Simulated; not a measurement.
# Be_B (0) in a 64-atom cell of BP (F-43m)

One charge state (0) of a substitutional impurity in BP (F-43m), run in a cell of 64 host atoms with 1 B taken out and 1 Be put in.

Program: an electronic-structure code. Level of theory: plane-wave PAW DFT, r2SCAN; relaxation and single points of a defect supercell. Results are calculated unless marked as measured.

## 1. Starting point

The cell holds 64 atoms: 31 B, 32 P and 1 Be. Cell: a = 9.073 Å, b = 9.073 Å, c = 9.073 Å, α = 90.0°, β = 90.0°, γ = 90.0°. It derives from BP (space group F-43m). Nearest the centre at fractional (0.500, 0.500, 0.500): Be57 at 0.00 Å, P8 at 1.96 Å, P46 at 1.96 Å, P31 at 1.96 Å, P53 at 1.96 Å, B27 at 3.21 Å, B19 at 3.21 Å, B12 at 3.21 Å.

The host's dielectric constants go in as inputs: 9.31 for the electrons alone, 9.42 with the ions, computed on the host (DFPT, PBEsol, on the r2SCAN cell), and a cell off the functional's own equilibrium shifts the ionic part.

The cell's shortest repeat is 9.1 Å.

The run is spin-polarised, with the moment locked to 1 μB.

## 2. Geometry, r2SCAN

Random displacements of about 0.05 Å break the site symmetry at the start, so that the relaxation can reach a distorted minimum if there is one. Forces are taken at the zone centre alone. The electron count is odd, so at least one spin is unpaired; this run locks the moment at 1 μB.

q0_M1.relax_smeared/input.yaml

```yaml
crystal:
  lattice:
    - [9.07308355, 0.0, 0.0]
    - [0.0, 0.0, -9.07308355]
    - [0.0, 9.07308355, 0.0]
  atoms:
    - { symbol: B, position: [0.0, 0.0, 0.0] }
    - { symbol: B, position: [0.0, 0.25, 0.25] }
    - { symbol: B, position: [0.25, 0.0, 0.25] }
    - { symbol: B, position: [0.25, 0.25, 0.0] }
    - { symbol: P, position: [0.125, 0.125, 0.375] }
    - { symbol: P, position: [0.125, 0.375, 0.125] }
    - { symbol: P, position: [0.375, 0.125, 0.125] }
    - { symbol: P, position: [0.375, 0.375, 0.375] }
    - { symbol: B, position: [0.0, 0.0, 0.5] }
    - { symbol: B, position: [0.0, 0.25, 0.75] }
    - { symbol: B, position: [0.25, 0.0, 0.75] }
    - { symbol: B, position: [0.25, 0.25, 0.5] }
    - { symbol: P, position: [0.125, 0.125, 0.875] }
    - { symbol: P, position: [0.125, 0.375, 0.625] }
    - { symbol: P, position: [0.375, 0.125, 0.625] }
    - { symbol: P, position: [0.375, 0.375, 0.875] }
    - { symbol: B, position: [0.0, 0.5, 0.0] }
    - { symbol: B, position: [0.0, 0.75, 0.25] }
    - { symbol: B, position: [0.25, 0.5, 0.25] }
    - { symbol: B, position: [0.25, 0.75, 0.0] }
    - { symbol: P, position: [0.125, 0.625, 0.375] }
    - { symbol: P, position: [0.125, 0.875, 0.125] }
    - { symbol: P, position: [0.375, 0.625, 0.125] }
    - { symbol: P, position: [0.375, 0.875, 0.375] }
    - { symbol: B, position: [0.0, 0.5, 0.5] }
    - { symbol: B, position: [0.0, 0.75, 0.75] }
    - { symbol: B, position: [0.25, 0.5, 0.75] }
    - { symbol: B, position: [0.25, 0.75, 0.5] }
    - { symbol: P, position: [0.125, 0.625, 0.875] }
    - { symbol: P, position: [0.125, 0.875, 0.625] }
    - { symbol: P, position: [0.375, 0.625, 0.625] }
    - { symbol: P, position: [0.375, 0.875, 0.875] }
    - { symbol: B, position: [0.5, 0.0, 0.0] }
    - { symbol: B, position: [0.5, 0.25, 0.25] }
    - { symbol: B, position: [0.75, 0.0, 0.25] }
    - { symbol: B, position: [0.75, 0.25, 0.0] }
    - { symbol: P, position: [0.625, 0.125, 0.375] }
    - { symbol: P, position: [0.625, 0.375, 0.125] }
    - { symbol: P, position: [0.875, 0.125, 0.125] }
    - { symbol: P, position: [0.875, 0.375, 0.375] }
    - { symbol: B, position: [0.5, 0.0, 0.5] }
    - { symbol: B, position: [0.5, 0.25, 0.75] }
    - { symbol: B, position: [0.75, 0.0, 0.75] }
    - { symbol: B, position: [0.75, 0.25, 0.5] }
    - { symbol: P, position: [0.625, 0.125, 0.875] }
    - { symbol: P, position: [0.625, 0.375, 0.625] }
    - { symbol: P, position: [0.875, 0.125, 0.625] }
    - { symbol: P, position: [0.875, 0.375, 0.875] }
    - { symbol: B, position: [0.5, 0.5, 0.0] }
    - { symbol: B, position: [0.5, 0.75, 0.25] }
    - { symbol: B, position: [0.75, 0.5, 0.25] }
    - { symbol: B, position: [0.75, 0.75, 0.0] }
    - { symbol: P, position: [0.625, 0.625, 0.375] }
    - { symbol: P, position: [0.625, 0.875, 0.125] }
    - { symbol: P, position: [0.875, 0.625, 0.125] }
    - { symbol: P, position: [0.875, 0.875, 0.375] }
    - { symbol: Be, position: [0.5, 0.5, 0.5] }
    - { symbol: B, position: [0.5, 0.75, 0.75] }
    - { symbol: B, position: [0.75, 0.5, 0.75] }
    - { symbol: B, position: [0.75, 0.75, 0.5] }
    - { symbol: P, position: [0.625, 0.625, 0.875] }
    - { symbol: P, position: [0.625, 0.875, 0.625] }
    - { symbol: P, position: [0.875, 0.625, 0.625] }
    - { symbol: P, position: [0.875, 0.875, 0.875] }
  host:
    repeats: [2, 2, 2]
    atoms:
      - { symbol: B, position: [0.0, 0.0, 0.0] }
      - { symbol: B, position: [0.0, 0.5, 0.5] }
      # ... 6 more atoms of the perfect host
basis:
  ecutwfc: 500
  xc_grid: 2
hamiltonian:
  xc: r2scan
kpoints:
  mp_grid: { grid: [1, 1, 1] }
magnetization:
  spin_polarized: true
  initial_magnetization: 1
  spin_locking: { lock_magnetization: hard }
scf:
  occupations: { method: fermi_dirac, width: 0.01 }
  max_iter: 100
output:
  forces: true
  charged_corrections:
    epsilon: 9.31
    static_epsilon: 9.42
    defect_position: [0.5, 0.5, 0.5]
relax:
  f_tol: 0.01
  max_steps: 80
  random_displacement: { amplitude: 0.05, seed: 5042 }
checkpoint:
  write: "../q0_M1.relax_smeared.run"
  compress: false
  write_wavefunctions: true
  write_every: 100000
```

Launch:

```sh
> dft run input.yaml --threads 4 --pin off --max-ram 9420MiB --backend cpu --events-out ev --progress --plain --runs-dir out
```

Numbers of over 12 decimals in the logs are rounded to 6 here.

Output:

```text
[... repeated set-up lines and file paths are left out, and long positions are rounded to six places ...]
Warning: This run holds its total moment fixed (magnetization.spin_locking.lock_magnetization: hard) and mixes its density by anderson or broyden (scf.mixing.algorithm, typed or taken by auto). [...]
Engine: dft, x86_64-unknown-linux-gnu
Pseudopotentials: kind: paw
Pseudopotential: B, paw, valence charge 3, recommended cutoff 500 eV (meta_gga), B.paw
Pseudopotential: P, paw, valence charge 5, recommended cutoff 500 eV (meta_gga), P.paw
Pseudopotential: Be, paw, valence charge 2, recommended cutoff 500 eV (meta_gga), Be.paw
Functional definition: r2SCAN
  parameter k0 = 0.174
  parameter k1 = 0.065
  parameter a1 = 4.9479
  exchange = r2scan_x(k0 = k0, k1 = k1, a1 = a1)
  correlation = r2scan_c
Crystal: 64 atoms, lattice volume = 746.904 Å³
Basis set: ecut = 500 eV, 18949 PW (Γ), exchange–correlation on 144×144×144 points (8 copies of the dense FFT grid, shifted against one another)
Bands: 192, of which v1, the nominal top of the filled ones, is band 128 counted from 1 (127 counted from 0)
Symmetry: 1 space group operations
k-points: 1
Non-local potential: B, projectors of the file, l = 0: 2, l = 1: 2, l = 2: 1
Non-local potential: P, projectors of the file, l = 0: 2, l = 1: 2, l = 2: 2
Non-local potential: Be, projectors of the file, l = 0: 2, l = 1: 2, l = 2: 1
PAW form: soft (Blöchl's): semilocal exchange-correlation on the pseudo side does not see the compensation charge
PAW frozen core: B, regenerated for the run's functional (the file was generated under x = pbe(κ = 0.804, μ = 0.219515), c = pbe(β = 0.066725))
PAW frozen core: P, regenerated for the run's functional (the file was generated under x = pbe(κ = 0.804, μ = 0.219515), c = pbe(β = 0.066725))
PAW frozen core: Be, regenerated for the run's functional (the file was generated under x = pbe(κ = 0.804, μ = 0.219515), c = pbe(β = 0.066725))
PAW one-centre angular grid: B, 302 points (default); XC on 160 Gauss nodes
PAW one-centre angular grid: P, 302 points (default); XC on 160 Gauss nodes
PAW one-centre angular grid: Be, 302 points (default); XC on 255 of its mesh's 2635 points in the sphere
Initial density: superposition of atomic densities (chi_scale 0.1, normalization cell, long waves kept (reshape's long-wave potential 0.07 eV rms))
Starting moments: Σ|m| = 1 μB on 64 of 64 sites
Initial wavefunctions: pseudopotential atomic-orbital guess
Functional: x = r2scan, c = r2scan; τ floored in thin density (d = 2e-4 eV/Å³)
SCF iter   1: F=—  HF=-29274.045089 eV  |F-HF|=—  |Δ(HF+E_count)|=         —  Δρ=4.44e-2 (↑4.44e-2 ↓4.35e-2)  dr2=6.23e1  dr2_τ=1.68e0  dr2_m=4.64e-3  M=1.000 μB ∫|m|=1.003 μB  β_m=1.20  ethr=3.10e-3  ⟨swp⟩=8.0  Hψ=1990  notcnv=0  defer=50
preconditioner: auto → Kerker (q_TF=auto, 2.281 Å⁻¹)  [metal: Δε(μ)=0.020 eV  Ē_g=11.590 eV  σ=0.010 eV  W_gap=0.46  n_scr=146 (ndim 8)  ℏωp=21.7 eV  f_vac=0.000  D(μ)=39.85/eV (n_scr^D=388)]
spin=Collinear: Kerker preconditioning applied to the charge; magnetization (m = ρ↑ − ρ↓) channel mixes plain (no charge-response kernel on spin).
SCF iter   2: F=—  HF=-29266.237409 eV  |F-HF|=—  |Δ(HF+E_count)|=    7.81e0  Δρ=3.22e-2 (↑3.22e-2 ↓3.21e-2)  dr2=3.33e1  dr2_τ=5.09e-2  dr2_m=7.33e-4  M=1.000 μB ∫|m|=1.130 μB  β_m=1.20  ethr=3.10e-3  ⟨swp⟩=2.0  Hψ=619  notcnv=0  defer=118  κ⁻¹=1.0e0(r=1)
SCF iter   3: F=—  HF=-29260.799308 eV  |F-HF|=—  |Δ(HF+E_count)|=    5.44e0  Δρ=1.04e-2 (↑1.03e-2 ↓1.04e-2)  dr2=3.67e0  dr2_τ=1.16e-2  dr2_m=1.31e-3  M=1.000 μB ∫|m|=1.316 μB  β_m=1.20  ethr=3.10e-3  ⟨swp⟩=4.0  Hψ=542  notcnv=0  defer=118  κ⁻¹=5.7e-2(r=2)
SCF iter   4: F=—  HF=-29260.646330 eV  |F-HF|=—  |Δ(HF+E_count)|=   1.53e-1  Δρ=5.21e-3 (↑5.19e-3 ↓5.21e-3)  dr2=9.35e-1  dr2_τ=3.36e-3  dr2_m=3.75e-4  M=1.000 μB ∫|m|=1.227 μB  β_m=1.20  ethr=1.44e-3  ⟨swp⟩=2.5  Hψ=536  notcnv=0  defer=118  κ⁻¹=8.3e-3(r=3)
SCF iter   5: F=—  HF=-29260.617316 eV  |F-HF|=—  |Δ(HF+E_count)|=   2.90e-2  Δρ=1.71e-3 (↑1.41e-3 ↓1.71e-3)  dr2=6.89e-2  dr2_τ=8.22e-4  dr2_m=6.09e-4  M=1.000 μB ∫|m|=1.151 μB  β_m=1.20  ethr=3.67e-4  ⟨swp⟩=3.5  Hψ=491  notcnv=0  defer=118  κ⁻¹=2.7e-4(r=4)
SCF iter   6: F=—  HF=-29260.627624 eV  |F-HF|=—  |Δ(HF+E_count)|=   1.03e-2  Δρ=9.64e-4 (↑9.64e-4 ↓9.07e-4)  dr2=1.86e-2  dr2_τ=2.30e-4  dr2_m=1.14e-4  M=1.000 μB ∫|m|=1.197 μB  β_m=1.20  ethr=2.70e-5  ⟨swp⟩=4.5  Hψ=494  notcnv=0  defer=118  κ⁻¹=1.0e-4(r=5)
SCF iter   7: F=—  HF=-29260.631756 eV  |F-HF|=—  |Δ(HF+E_count)|=   4.13e-3  Δρ=4.54e-4 (↑4.54e-4 ↓3.72e-4)  dr2=2.88e-3  dr2_τ=5.78e-5  dr2_m=9.95e-5  M=1.000 μB ∫|m|=1.184 μB  β_m=1.20  ethr=7.28e-6  ⟨swp⟩=4.0  Hψ=451  notcnv=0  defer=118  κ⁻¹=5.8e-5(r=6)
SCF iter   8: F=—  HF=-29260.633145 eV  |F-HF|=—  |Δ(HF+E_count)|=   1.39e-3  Δρ=2.82e-4 (↑2.08e-4 ↓2.82e-4)  dr2=1.04e-3  dr2_τ=1.60e-5  dr2_m=9.49e-5  M=1.000 μB ∫|m|=1.155 μB  β_m=1.20  ethr=1.13e-6  ⟨swp⟩=2.0  Hψ=496  notcnv=0  defer=118  κ⁻¹=1.3e-5(r=7)
SCF iter   9: F=—  HF=-29260.634162 eV  |F-HF|=—  |Δ(HF+E_count)|=   1.02e-3  Δρ=2.50e-4 (↑1.70e-4 ↓2.50e-4)  dr2=8.96e-4  dr2_τ=9.97e-6  dr2_m=4.91e-5  M=1.000 μB ∫|m|=1.159 μB  β_m=1.20  ethr=4.07e-7  ⟨swp⟩=2.0  Hψ=613  notcnv=0  defer=118  κ⁻¹=2.2e-6(r=8)
SCF iter  10: F=—  HF=-29260.634307 eV  |F-HF|=—  |Δ(HF+E_count)|=   1.45e-4  Δρ=1.51e-4 (↑1.35e-4 ↓1.51e-4)  dr2=3.63e-4  dr2_τ=5.80e-6  dr2_m=9.68e-6  M=1.000 μB ∫|m|=1.165 μB  β_m=1.20  ethr=3.51e-7  ⟨swp⟩=2.0  Hψ=517  notcnv=0  defer=118  κ⁻¹=1.8e-6(r=8)
SCF iter  11: F=—  HF=-29260.634385 eV  |F-HF|=—  |Δ(HF+E_count)|=   7.81e-5  Δρ=8.46e-5 (↑5.69e-5 ↓8.46e-5)  dr2=8.03e-5  dr2_τ=1.34e-6  dr2_m=1.08e-5  M=1.000 μB ∫|m|=1.164 μB  β_m=1.20  ethr=1.42e-7  ⟨swp⟩=2.5  Hψ=526  notcnv=0  defer=118  κ⁻¹=5.9e-6(r=8)
SCF iter  12: F=—  HF=-29260.634426 eV  |F-HF|=—  |Δ(HF+E_count)|=   4.07e-5  Δρ=4.90e-5 (↑3.80e-5 ↓4.90e-5)  dr2=3.48e-5  dr2_τ=3.22e-7  dr2_m=2.81e-6  M=1.000 μB ∫|m|=1.161 μB  β_m=1.20  ethr=3.15e-8  ⟨swp⟩=2.0  Hψ=596  notcnv=0  defer=118  κ⁻¹=8.5e-6(r=8)
SCF iter  13: F=—  HF=-29260.634441 eV  |F-HF|=—  |Δ(HF+E_count)|=   1.45e-5  Δρ=1.39e-5 (↑1.39e-5 ↓1.35e-5)  dr2=2.78e-6  dr2_τ=4.01e-8  dr2_m=4.11e-7  M=1.000 μB ∫|m|=1.161 μB  β_m=1.20  ethr=1.37e-8  ⟨swp⟩=2.5  Hψ=527  notcnv=0  defer=118  κ⁻¹=6.7e-5(r=8)
SCF iter  14: F=—  HF=-29260.634443 eV  |F-HF|=—  |Δ(HF+E_count)|=   1.87e-6  Δρ=1.01e-5 (↑6.12e-6 ↓1.01e-5)  dr2=1.24e-6  dr2_τ=1.41e-8  dr2_m=1.70e-7  M=1.000 μB ∫|m|=1.161 μB  β_m=1.20  ethr=9.80e-10  ⟨swp⟩=4.0  Hψ=1026  notcnv=0  κ⁻¹=3.4e-5(r=8)
[...]
relax step   4: F+E_penalty+E_count = -29262.67547765 eV  Δ(F+E_penalty+E_count) = -1.995e-1 eV  max|allowed force component| = 2.551e-1 eV/Å  Δτ_max = 0.1789 Å  (10 SCF iters, dr2 threshold 1.00e-4 eV, accepted)
relax step   5: F+E_penalty+E_count = -29262.70996578 eV  Δ(F+E_penalty+E_count) = -3.449e-2 eV  max|allowed force component| = 5.010e-2 eV/Å  Δτ_max = 0.0174 Å  (7 SCF iters, dr2 threshold 4.07e-6 eV, accepted)
relax step   6: F+E_penalty+E_count = -29262.71093374 eV  Δ(F+E_penalty+E_count) = -9.680e-4 eV  max|allowed force component| = 1.496e-2 eV/Å  Δτ_max = 0.0034 Å  (7 SCF iters, dr2 threshold 1.57e-7 eV, accepted)
SCF iter   1: F=—  HF=-29262.710472 eV  |F-HF|=—  |Δ(HF+E_count)|=         —  Δρ=4.01e-5 (↑3.71e-5 ↓4.01e-5)  dr2=3.56e-5  dr2_τ=3.66e-6  dr2_m=2.98e-7  M=1.000 μB ∫|m|=1.184 μB  β_m=1.20  ethr=1.57e-7  ⟨swp⟩=5.0  Hψ=901  notcnv=0  defer=116
SCF iter   2: F=—  HF=-29262.711016 eV  |F-HF|=—  |Δ(HF+E_count)|=   5.44e-4  Δρ=2.87e-5 (↑2.78e-5 ↓2.87e-5)  dr2=1.76e-5  dr2_τ=4.34e-8  dr2_m=2.39e-8  M=1.000 μB ∫|m|=1.184 μB  β_m=1.20  ethr=1.40e-8  ⟨swp⟩=3.0  Hψ=638  notcnv=0  defer=116  κ⁻¹=1.0e0(r=1)
SCF iter   3: F=—  HF=-29262.711014 eV  |F-HF|=—  |Δ(HF+E_count)|=   1.23e-6  Δρ=1.38e-5 (↑1.38e-5 ↓1.32e-5)  dr2=3.62e-6  dr2_τ=1.03e-8  dr2_m=5.47e-9  M=1.000 μB ∫|m|=1.184 μB  β_m=1.20  ethr=6.91e-9  ⟨swp⟩=2.0  Hψ=354  notcnv=0  defer=116  κ⁻¹=1.8e-1(r=2)
SCF iter   4: F=—  HF=-29262.711015 eV  |F-HF|=—  |Δ(HF+E_count)|=   9.36e-8  Δρ=3.98e-6 (↑3.98e-6 ↓3.64e-6)  dr2=4.53e-7  dr2_τ=9.45e-10  dr2_m=4.43e-9  M=1.000 μB ∫|m|=1.184 μB  β_m=1.20  ethr=1.42e-9  ⟨swp⟩=2.0  Hψ=438  notcnv=0  defer=116  κ⁻¹=9.7e-3(r=3)
SCF iter   5: F=—  HF=-29262.711015 eV  |F-HF|=—  |Δ(HF+E_count)|=   5.16e-8  Δρ=1.73e-6 (↑1.73e-6 ↓1.68e-6)  dr2=5.47e-8  dr2_τ=1.90e-10  dr2_m=1.09e-9  M=1.000 μB ∫|m|=1.184 μB  β_m=1.20  ethr=3.92e-11  ⟨swp⟩=3.0  Hψ=1207  notcnv=0  κ⁻¹=1.2e-3(r=4)
SCF iter   6: F=-29262.711015 eV  HF=-29262.711015 eV  |F-HF|=4.73e-11  |Δ(HF+E_count)|=   2.56e-8  Δρ=7.17e-7 (↑7.17e-7 ↓6.85e-7)  dr2=1.21e-8  dr2_τ=9.09e-11  dr2_m=7.72e-11  M=1.000 μB ∫|m|=1.184 μB  ethr=2.15e-11  ⟨swp⟩=3.5  Hψ=873  notcnv=0
SCF 7 converged in 6 iterations: F = -29262.711015 eV  dr2 = 1.21e-8
relax step   7: F+E_penalty+E_count = -29262.71101459 eV  Δ(F+E_penalty+E_count) = -8.084e-5 eV  max|allowed force component| = 5.102e-3 eV/Å  Δτ_max = 0.0016 Å  (6 SCF iters, accepted)
NSCF: frozen V_eff on 1 k-points
the band table was solved once a step of the walk had ended and its energy, with any forces and stress, was formed, with the checks that follow a solve (2144 applications of the Hamiltonian). They found nothing against the state; [...]
iter 1 solved again at ethr=4.77e-12 eV; its pass at ethr=3.10e-3 eV (dr2=1.22e-8 eV) is discarded
SCF iter   1: F=—  HF=-29262.711015 eV  |F-HF|=—  |Δ(HF+E_count)|=         —  Δρ=7.18e-7 (↑7.18e-7 ↓6.85e-7)  dr2=1.21e-8  dr2_τ=9.12e-11  dr2_m=7.80e-11  M=1.000 μB ∫|m|=1.184 μB  β_m=1.20  ethr=4.77e-12  ⟨swp⟩=1.0  Hψ=1068  notcnv=0
SCF iter   2: F=-29262.711015 eV  HF=-29262.711015 eV  |F-HF|=4.98e-10  |Δ(HF+E_count)|=  8.22e-10  Δρ=5.17e-7 (↑5.17e-7 ↓5.13e-7)  dr2=6.47e-9  dr2_τ=3.10e-11  dr2_m=4.82e-12  M=1.000 μB ∫|m|=1.184 μB  ethr=4.76e-12  ⟨swp⟩=2.0  Hψ=647  notcnv=0
SCF 8 converged in 2 iterations: F = -29262.711015 eV  dr2 = 6.47e-9
NSCF: frozen V_eff on 1 k-points
the band table was solved once a step of the walk had ended and its energy, with any forces and stress, was formed, with the checks that follow a solve (1490 applications of the Hamiltonian). They found nothing against the state; [...]
SCF converged after 2 iterations
Stability not checked: this state was not tested for a lower state beside it, because the mixer in use, unlike msr1, does not test its closes by its own steps (another_mixer; see scf.mixing.algorithm and scf.lower_state_search)
Magnetization: 1.0000 μB (128.0000 up, 127.0000 down)
Absolute magnetization: 1.1854 μB (∫|ρ↑−ρ↓|, with the PAW one-centre terms)
Spin contamination: 0.0011 ħ² per cell (⟨S²⟩ above its minimum at these occupations)
Per-site moments (μB) at R_I (Å): [(0.010450, 0.809603), (0.010065, 0.808484), (0.011111, 0.808225), [... 61 left out ...]
Free energy (F): -29262.711015 eV
Harris-Foulkes:  -29262.711015 eV  (|F-HF|=4.98e-10)
Internal energy: -29262.711013 eV  (E = F + TS)
E sigma→0 (E₀):  -29262.711014 eV
Entropy (-TS):   -0.000002 eV (-0.000 meV/atom)
Fermi energy:    9.493612 (↑ 10.075989, ↓ 9.446518) eV
--- Per-component energies (eV) ---
  E_band       = 623.475785
  E_kinetic    = 3890.901521
  E_local      = -2165.618468  (includes V_loc(G=0)·N_el)
  E_nonlocal   = 1406.438527
  E_hartree    = 561.010094
  E_xc         = -2907.835002
  E_vxc        = -3447.750884  (∫ρ·V_xc dr)
  E_paw        = -20968.856239  (= ΣΔE_a)
  E_vpaw       = -339.427056  (= ΣTr[D̂ρ^β])
  E_aug_tail   = -0.000031  (compensation charges beyond the density's cutoff)
  E_vtau       = 156.912035  (kinetic-family band-sum trace: ∫τ·v_τ [+ j·A + Jᵃ·Aᵃ] dr)
  E_ewald      = -9075.260735
  E_core_change = -3.490680  (= ΣΔE_core)
  E_smearing   = -0.000002  (= −TS)
  E_closure    = -0.000000  (closes the sum)
  Σ components = -29262.711015   (vs F -29262.711015, Δ=0.00e0)
--- Forces (eV/Å), atoms counted from 1 ---
  atom   1  B      0.00097446     0.00135148     0.00034841
  atom   2  B      0.00017034     0.00122689     0.00043976
  [... 5 atoms left out ...]
  atom   8  P     -0.00310805    -0.00397561    -0.00060230
  [... 3 atoms left out ...]
  atom  12  B     -0.00053281     0.00124869     0.00109292
  [... 6 atoms left out ...]
  atom  19  B      0.00100264     0.00188903    -0.00015852
  [... 7 atoms left out ...]
  atom  27  B      0.00008960     0.00178401     0.00093854
  [... 3 atoms left out ...]
  atom  31  P     -0.00193543    -0.00514382    -0.00173603
  [... 10 atoms left out ...]
  atom  42  B     -0.00103909     0.00178577     0.00045186
  [... 1 atom left out ...]
  atom  44  B      0.00129078     0.00388144     0.00144356
  [... 1 atom left out ...]
  atom  46  P      0.00144846    -0.00372551    -0.00076084
  [... 6 atoms left out ...]
  atom  53  P      0.00121258    -0.00290823    -0.00256094
  [... 3 atoms left out ...]
  atom  57  Be     0.00061195     0.00289431     0.00154012
  [... 7 atoms left out ...]
  max |Σ_I F_I| component: 2.23e-3 eV/Å
--- Band table (eV) ---
  k-point 0 ↑: bands = ["-7.0462", "-5.5525", "-5.5524", "-5.5157", [... 184 left out ...] "16.1060", "16.1851", "16.1856", "16.3897"]
  k-point 0 ↓: bands = ["-7.0301", "-5.5353", "-5.5352", "-5.4940", [... 184 left out ...] "16.1390", "16.1995", "16.2000", "16.4106"]
--- Relaxed structure (7 steps of the walk, 7 accepted, 0 SCFs on fresh bases) ---
  F+E_penalty+E_count = -29262.71101459 eV   max|allowed force component| = 5.102e-3 eV/Å
  atoms:
    - { symbol: B, position: [-0.000137, 0.000478, -0.000711] }
    - { symbol: B, position: [-0.000282, 0.250492, 0.249394] }
    [... 5 atoms left out ...]
    - { symbol: P, position: [0.370897, 0.369039, 0.370326] }
    [... 3 atoms left out ...]
    - { symbol: B, position: [0.247853, 0.248635, 0.497925] }
    [... 6 atoms left out ...]
    - { symbol: B, position: [0.248188, 0.499561, 0.247605] }
    [... 7 atoms left out ...]
    - { symbol: B, position: [0.247837, 0.501847, 0.751148] }
    [... 3 atoms left out ...]
    - { symbol: P, position: [0.370879, 0.629468, 0.630783] }
    [... 10 atoms left out ...]
    - { symbol: B, position: [0.500573, 0.249306, 0.750469] }
    [... 1 atom left out ...]
    - { symbol: B, position: [0.751012, 0.249324, 0.499982] }
    [... 1 atom left out ...]
    - { symbol: P, position: [0.631023, 0.369296, 0.630498] }
    [... 6 atoms left out ...]
    - { symbol: P, position: [0.631301, 0.629463, 0.370310] }
    [... 3 atoms left out ...]
    - { symbol: Be, position: [0.498842, 0.501522, 0.498271] }
    [... 7 atoms left out ...]
```

The job ended after 57 s (4 threads of Intel Xeon 6975P-C (Granite Rapids), shared host; peak memory 1.7 GiB; 3.6 min of CPU time).

The steps of the relaxation:

| step | energy less that of the first step (eV) | largest force component (eV/Å) |
| --- | --- | --- |
| 1 | 0.0000 | 1.9797 |
| 2 | -1.5940 | 0.8540 |
| 3 | -1.8415 | 1.5514 |
| 4 | -2.0410 | 0.2551 |
| 5 | -2.0755 | 0.0501 |
| 6 | -2.0765 | 0.0150 |
| 7 | -2.0766 | 0.0051 |

The atoms that moved most (Å, from the sites as typed, ahead of the random displacement, the mean shift of all atoms taken out):

| atom | dx | dy | dz | length |
| --- | --- | --- | --- | --- |
| P46 | 0.053 | 0.053 | 0.053 | 0.092 |
| P31 | -0.039 | 0.056 | -0.039 | 0.079 |
| P53 | 0.056 | -0.039 | -0.039 | 0.078 |
| P8 | -0.039 | -0.039 | 0.056 | 0.078 |
| B58 | -0.015 | 0.014 | -0.021 | 0.030 |
| B34 | -0.015 | -0.021 | 0.014 | 0.030 |
| B51 | 0.014 | -0.021 | -0.015 | 0.030 |
| B60 | 0.014 | -0.015 | -0.021 | 0.030 |

The largest force component ends at 0.0051 eV/Å, within the tolerance of 0.01 eV/Å. The energy fell by 2.08 eV, counted from the randomly displaced start.

Neighbours of Be57 at the end:

| atom | distance (Å) |
| --- | --- |
| P53 | 2.035 |
| P8 | 2.035 |
| P31 | 2.035 |
| P46 | 2.078 |
| B28 | 3.216 |
| B19 | 3.216 |
| B50 | 3.216 |
| B60 | 3.233 |
| B12 | 3.233 |
| B58 | 3.233 |
| B27 | 3.233 |
| B51 | 3.233 |
| B34 | 3.233 |
| B59 | 3.236 |
| B44 | 3.236 |
| B42 | 3.236 |

(Part 1 of 3 ends here.)

[Logs are printed without paths, hosts, clocks, repeated set-up lines and the standing remarks that a program may print on its own settings, such as how far it seeks lower states.]

[Hosts, paths, dates, database ids (printed as entryN), source tags and the programs' standing remarks are cut or masked in the printed files.]

[A defect's name tells the site on which it was built; relaxed atoms can leave that site.]

[For some hosts the program warned that the k-mesh of the response run may be too coarse for force constants and the static dielectric constant; such warnings are not shown here.]
